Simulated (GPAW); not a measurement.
# Second-order optical response of ZnS

How strongly does ZnS double the frequency of light? The cell comes from an older database entry, whose edges can differ from later determinations, mostly by under a per cent.

Main program and level: GPAW 26.7.0; DFT, PBE, plane-wave PAW (GPAW data sets), scalar-relativistic, independent-particle second-harmonic generation.

The database entry behind the starting cell differs from later determinations by our own check (about 0.1 % short), so it need not match the best structure at ambient conditions.

### Step 1. Starting point

The structure is cubic, space group F-43m (No. 216). The conventional cell has a = 5.404 Å, b = 5.404 Å, c = 5.404 Å, α = 90.00°, β = 90.00°, γ = 90.00°. Nearest to Zn lie 4 S at 2.34 Å. S has 4 Zn at 2.34 Å nearest. Farther neighbours and most contacts between anions are not listed.

Structure file:

```
Zn S
1.0
     0.00000    2.70200    2.70200
     2.70200    0.00000    2.70200
     2.70200    2.70200    0.00000
Zn S
1 1
Direct
  0.75000 0.75000 0.75000
  0.00000 0.00000 0.00000
```

### Step 2. Ground state

First the ground state: is it a metal or has it a gap?

This step: DFT, PBE, plane-wave PAW (GPAW data sets), scalar-relativistic, ground state (GPAW 26.7.0).

The input, gs.py:

```python
from ase import Atoms
from ase.dft.bandgap import bandgap
from gpaw import GPAW, PW, FermiDirac

atoms = Atoms(['Zn', 'S'],
              cell=[[0.000000000000, 2.702000000000, 2.702000000000],
                    [2.702000000000, 0.000000000000, 2.702000000000],
                    [2.702000000000, 2.702000000000, 0.000000000000]],
              scaled_positions=[[0.750000000000, 0.750000000000, 0.750000000000],
                                [0.000000000000, 0.000000000000, 0.000000000000]],
              pbc=[True, True, True])
atoms.calc = GPAW(mode=PW(500), xc='PBE', kpts={'size': (7, 7, 7), 'gamma': True},
                  occupations=FermiDirac(0.05), maxiter=150, txt='gs.txt')
print('energy (eV)', atoms.get_potential_energy())
print('Fermi level (eV)', atoms.calc.get_fermi_level())
print('valence electrons', atoms.calc.get_number_of_electrons())
print('gap (eV)', bandgap(atoms.calc, output=None)[0])
print('direct gap (eV)', bandgap(atoms.calc, direct=True, output=None)[0])
atoms.calc.write('gs.gpw')
```

Command:

```console
> OMP_NUM_THREADS=1 python gs.py
```

Numbers of over 12 decimals in the logs are rounded to 6 here.

What it wrote:

```text
__  _  _
 | _ |_)|_||  |
 |__||  | ||/\| - 26.7.0

Versions:
  Python: 3.12.14
  ASE:    3.29.0
  Numpy:  2.5.5
  Scipy:  1.18.1
  Libxc:  7.0.0

Input parameters:
  mode=PW(ecut=500.0),
  kpts=MonkhorstPack(size=(7, 7, 7), gamma=True),
  maxiter=150,
  occupations=Occupations(name='fermi-dirac', width=0.05, fixmagmom=False),
  xc=XC(name='PBE')

Diagonalizing LCAO Hamiltonian
Converting LCAO to pw mode

[...]
|          1 |        -2.562 |     2.000 |
|          2 |        -2.562 |     2.000 |
[...]
|         11 |        10.123 |     0.000 |
|         12 |        10.123 |     0.000 |

Gap: 2.105 eV
Transition (v -> c):
  (s=0, k=0, n=8, [0.00, 0.00, 0.00]) -> (s=0, k=0, n=9, [0.00, 0.00, 0.00])
No difference between direct/indirect transitions

--- standard output ---
energy (eV) -6.915218
Fermi level (eV) 4.697778
valence electrons 18.0
gap (eV) 2.105289
direct gap (eV) 2.105289
[key lines of the parts left out:]
Converged in 9 steps
Free energy:      -6.915218
dipole moment: (-14.581142, -14.581142, -14.581142)  # |e|*Ang
```

Elapsed: 7.9 s, on 1 thread of Arm Neoverse N1, shared host; peak memory 0.13 GiB.

Numbers from this step:

| Item | Value |
| --- | --- |
| energy | -6.915 eV |
| Fermi energy | 4.698 eV |
| gap on the k-mesh | 2.105 eV |
| direct gap on the mesh | 2.105 eV |
| electrons | 18 |

There is a gap, 2.11 eV on this mesh (points off the mesh can give less).

### Step 3. Momentum matrix elements

Second-order sums need momentum matrix elements between all pairs of bands on a mesh that isn't folded by the point group.

This step: DFT, PBE, plane-wave PAW (GPAW data sets), scalar-relativistic, bands at fixed density, momentum matrix elements (GPAW 26.7.0).

The input, nlo.py:

```python
from ase.dft.bandgap import bandgap
from gpaw import GPAW, FermiDirac
from gpaw.nlopt.matrixel import make_nlodata

calc = GPAW('gs.gpw').fixed_density(kpts={'size': (10, 10, 10), 'gamma': False}, nbands=27, convergence={'bands': 21},
                                    occupations=FermiDirac(0.001), symmetry={'point_group': False, 'time_reversal': True}, txt='nlo.txt')
print('gap (eV)', bandgap(calc, output=None)[0])
print('direct gap (eV)', bandgap(calc, direct=True, output=None)[0])
print('top band over the Fermi level (eV)', min(calc.get_eigenvalues(kpt=k)[20] for k in range(len(calc.get_ibz_k_points()))) - calc.get_fermi_level())
calc.write('nlo.gpw', mode='all')
make_nlodata('nlo.gpw', ni=0, nf=21).write('mml.npz')
```

Command:

```console
> OMP_NUM_THREADS=1 python nlo.py
```

What it wrote:

```text
Diagonalizing LCAO Hamiltonian
Converting LCAO to pw mode
convergence criteria:
- Maximum integral of absolute [eigenst]ate change: 4e-08 eV^2 / valence electron
maximum number of iterations: 150

SCF iterations
|iter     |      energy | eigst |  dens |
|iter:   1||             | +2.66 |       |
|iter:   2||             | +1.08 |       |
|iter:   3||             | +0.45 |       |
|iter:   4||             | -1.67 |       |
|iter:   5||             | -2.59 |       |
|iter:   6||             | -4.66 |       |
|iter:   7||             | -5.74 |       |
[...]
Versions:
  Python: 3.12.14
  ASE:    3.29.0
  Numpy:  2.5.5
  Scipy:  1.18.1
  Libxc:  7.0.0

Input parameters:
  mode=PW(ecut=500.0),
  convergence={'bands': 21},
  gpts=array([20, 20, 20]),
  kpts=MonkhorstPack(size=(10, 10, 10), gamma=False),
  maxiter=150,
  nbands=27,
  occupations=Occupations(name='fermi-dirac', width=0.001, fixmagmom=False),
  parallel={},
  symmetry=Symmetry(point_group=False),
  xc=XC(name='PBE')

--- standard output ---
gap (eV) 2.330017
direct gap (eV) 2.330017
top band over the Fermi level (eV) 18.238860
At least 0.02 GB of memory is required on master.
Calculating momentum matrix elements for spin channel 0.
19.255042s |----------------------------------------| Time: 9.473s
```

The job ended after 4.3 min (1 thread; peak memory 0.52 GiB).

Read-outs, printed or worked out from the files:

* direct gap on the mesh: 2.330 eV

### Step 4. Second-harmonic generation

χ(2) couples two photons to one and vanishes in a crystal with a centre of inversion.

This step: DFT, PBE, plane-wave PAW (GPAW data sets), scalar-relativistic, independent-particle second-harmonic generation (GPAW 26.7.0).

The input, shg.py:

```python
import numpy as np
from gpaw.mpi import world
from gpaw.nlopt.basic import NLOData
from gpaw.nlopt.shg import get_shg

nlodata = NLOData.load('mml.npz', comm=world)
w = np.linspace(0.05, 6, 121)
for pol in ['xyz']:
    x = get_shg(nlodata, freqs=w, eta=0.05, pol=pol, eshift=0, gauge='lg', out_name=f'shg_{pol}.npy')
    np.savetxt(f'shg_{pol}.txt', np.c_[w, x[1].real * 1e12, x[1].imag * 1e12], fmt='%.5g', header='eV, Re and Im chi(2) in pm/V')
```

Command:

```console
> OMP_NUM_THREADS=1 python shg.py
```

What it wrote:

```text

--- standard output ---
Calculating SHG spectrum (in 1 cores).
Calculation in the lg gauge for element xyz.
At least 60.56 MB of memory is required.
86.304426s |----------------------------------------| Time: 43.131s
```

The job ended after 44 s (1 thread; peak memory 0.1 GiB).

This step gave:

| Item | Value |
| --- | --- |
| largest chi(2) component at low energy | 38.51 pm/V |
| largest chi(2) at a resonance | 432.6 pm/V |

Table of |χ(2)(−2ω;ω,ω)|, xyz by pump photon energy:

pump photon energy (eV), |χ(2)(−2ω;ω,ω)|, xyz (pm/V) and a bar:
```
      0.2         39 
      0.4         41 
      0.6         44 
      0.8         50 #
      1.0         63 ##
      1.2         65 ##
      1.4         97 #####
      1.6         76 ###
      1.8        115 ######
      2.0        106 #####
      2.2        160 ##########
      2.4        117 ######
      2.6        142 ########
      2.8        121 #######
      3.0        255 #################
      3.2        187 ############
      3.4        240 ################
      3.6        418 ##############################
      3.8        208 #############
      4.0        196 ############
      4.2         99 #####
      4.4         40 
      4.6         62 ##
      4.8         72 ###
      5.0         88 ####
      5.2        118 ######
      5.4         55 #
      5.6         80 ###
      5.8         94 ####
      6.0         49 #
```

### Step 5. Shift current

Without inversion, absorption moves charge within the cell, which gives a direct current under uniform light.

This step: DFT, PBE, plane-wave PAW (GPAW data sets), scalar-relativistic, independent-particle shift current (GPAW 26.7.0).

The input, shift.py:

```python
import numpy as np
from gpaw.mpi import world
from gpaw.nlopt.basic import NLOData
from gpaw.nlopt.shift import get_shift

nlodata = NLOData.load('mml.npz', comm=world)
w = np.linspace(0.0, 8, 121)
for pol in ['xyz']:
    x = get_shift(nlodata, freqs=w, eta=0.2, pol=pol, eshift=0, Etol=0.01, out_name=f'shift_{pol}.npy')
    np.savetxt(f'shift_{pol}.txt', np.c_[w, x[1].real * 1e6], fmt='%.5g', header='eV, sigma in uA/V^2')
```

Command:

```console
> OMP_NUM_THREADS=1 python shift.py
```

What it wrote:

```text

--- standard output ---
Calculating shift current (in 1 cores).
Calculation for element xyz.
At least 60.56 MB of memory is required.
3.256083s |----------------------------------------| Time: 1.495s
```

Run time: 2.5 s. Hardware: 1 thread; peak memory 0.11 GiB.

This step gave:

```
largest shift conductivity in size : 29.00 uA/V²
```

The shift-current conductivity, xyz by photon energy:

| photon energy (eV) | shift-current conductivity, xyz (uA/V²) |
| --- | --- |
| 0.00 | 0 |
| 0.25 | -0.0343 |
| 0.50 | -0.0700 |
| 0.75 | -0.109 |
| 1.00 | -0.153 |
| 1.25 | -0.207 |
| 1.50 | -0.277 |
| 1.75 | -0.385 |
| 2.00 | -0.594 |
| 2.25 | -1.16 |
| 2.50 | -1.46 |
| 2.75 | -2.02 |
| 3.00 | -2.52 |
| 3.25 | -2.88 |
| 3.50 | -3.45 |
| 3.75 | -5.19 |
| 4.00 | -6.01 |
| 4.25 | -7.36 |
| 4.50 | -9.33 |
| 4.75 | -8.29 |
| 5.00 | -10.5 |
| 5.25 | -14.1 |
| 5.50 | -17.9 |
| 5.75 | -27.4 |
| 6.00 | -27.6 |
| 6.25 | -24.8 |
| 6.50 | -23.9 |
| 6.75 | -22.6 |
| 7.00 | -22.1 |
| 7.25 | -22.6 |
| 7.50 | -24.5 |
| 7.75 | -18.0 |
| 8.00 | -17.0 |

### Step 6. Summary of results

```json
{
  "largest chi(2) component at low energy (second-harmonic generation, xyz)": "38.5 pm/V",
  "largest shift conductivity in size (shift current)": "29.0 uA/V²"
}
```

In words: The largest component at low energy is 38.5 pm/V; the highest resonance of the components run reaches 433 pm/V on the program's fine grid, a height that hangs on mesh and broadening. Heights and fine structure depend on the k-mesh and the broadening typed. These are independent-particle sums without local fields or excitons, and a gap that is too small makes χ(2) too large. Second-order sums converge slowly in k, and this mesh is coarse, so single components can be off by a large factor.

[Machine, clock and banner lines and Python warnings are left out of the logs.]

[Logs are printed without paths, hosts, clocks, repeated set-up lines and the standing remarks that a program may print on its own settings, such as how far it seeks lower states.]

[Hosts, paths, dates, database ids (printed as entryN), source tags and the programs' standing remarks are cut or masked in the printed files.]
